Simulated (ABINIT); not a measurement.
Related calculations, starting from AlP (F-43m).

```
Al P
1.0
     0.00000    2.73648    2.73648
     2.73648    0.00000    2.73648
     2.73648    2.73648    0.00000
Al P
1 1
Direct
  0.00000 0.00000 0.00000
  0.75000 0.75000 0.75000
```

The cell and positions are those that the Materials Project relaxed with its own functionals (PBE, PBE+U or r2SCAN), kept fixed.

One G0W0 run on PBE (6×6×6 mesh, 228 bands, screening to 244.9 eV, Godby-Needs plasmon pole) corrected all points of the mesh. The rows give the highest filled level at some of them and its correction, each set counted from its own valence top. Program: ABINIT 10.8.3.

| k point | PBE level (eV) | correction (eV) |
| --- | --- | --- |
| (-0.333, 0.500, 0.167) | -2.647 | -0.073 |
| (-0.333, 0.333, 0.167) | -1.967 | -0.057 |
| (0.333, 0.333, 0.000) | -1.718 | -0.072 |
| (-0.333, 0.333, 0.000) | -1.459 | -0.062 |
| (-0.333, 0.167, 0.000) | -0.8184 | -0.036 |
| (0.167, 0.000, 0.000) | -0.2411 | -0.008 |

Q: Fit the values against the PBE level by a straight line and predict the withheld point, (0.333, 0.000, 0.000) (PBE level = -0.6109). How good is the prediction?

Least squares: the means are x = -1.475 and y = -0.051 eV; Σ(x − x̄)(y − ȳ) = 0.09717 and Σ(x − x̄)² = 3.628, so the slope is 0.02678.

correction: -0.012 +0.0268 x eV, with an r.m.s. residual of 0.010 eV. It predicts -0.028 eV; the run gave -0.028 eV, a miss of +0.000 eV, 0 % of the range of the series. The prediction is good.

A rigid shift has slope zero. Here the highest filled band is stretched by 2.7 %, and over these points the correction spans 0.07 eV.

Limits: not at the basis limit.

Wall times in the study that this comes from, which may hold more runs than are used here (ABINIT, PBE, AlP, 2 atoms, k-mesh 6×6×6, cutoff 18 Ha), all on 4 MPI ranks of Arm Neoverse V1, shared host:

| run | bands | screening cutoff | frequencies | wall time |
| --- | --- | --- | --- | --- |
| SCF | – | – | – | 3.5 s |
| states at fixed density | 236 | – | – | 7.9 s |
| screening | 228 | 9 Ha | plasmon pole | 2.6 min |
| G0W0 self-energy | 228 | 9 Ha | plasmon pole | 45 min |

Each time is that of one step. Some steps read the files of earlier runs, which need not all be listed here.

[Paths, hosts, dates, memory and timing lines, banners, echoed tables and standing remarks are left out of the program output.]

[Logs are printed without paths, hosts, clocks, repeated set-up lines and the standing remarks that a program may print on its own settings, such as how far it seeks lower states.]

[Runs of the session that timed out or met a known fault of the program may be left out.]

[Hosts, paths, dates, database ids (printed as entryN), source tags and the programs' standing remarks are cut or masked in the printed files.]

[G0W0 gaps are taken among the corrected bands and points alone; a level outside them can change the order at an edge.]

[Where the unnamed code stands beside ABINIT at settings called matched, ABINIT's density can come from a denser mesh and the files from another edition; pairs whose starting gaps differed by over 0.03 eV were left out, so agreement reads better than it is.]
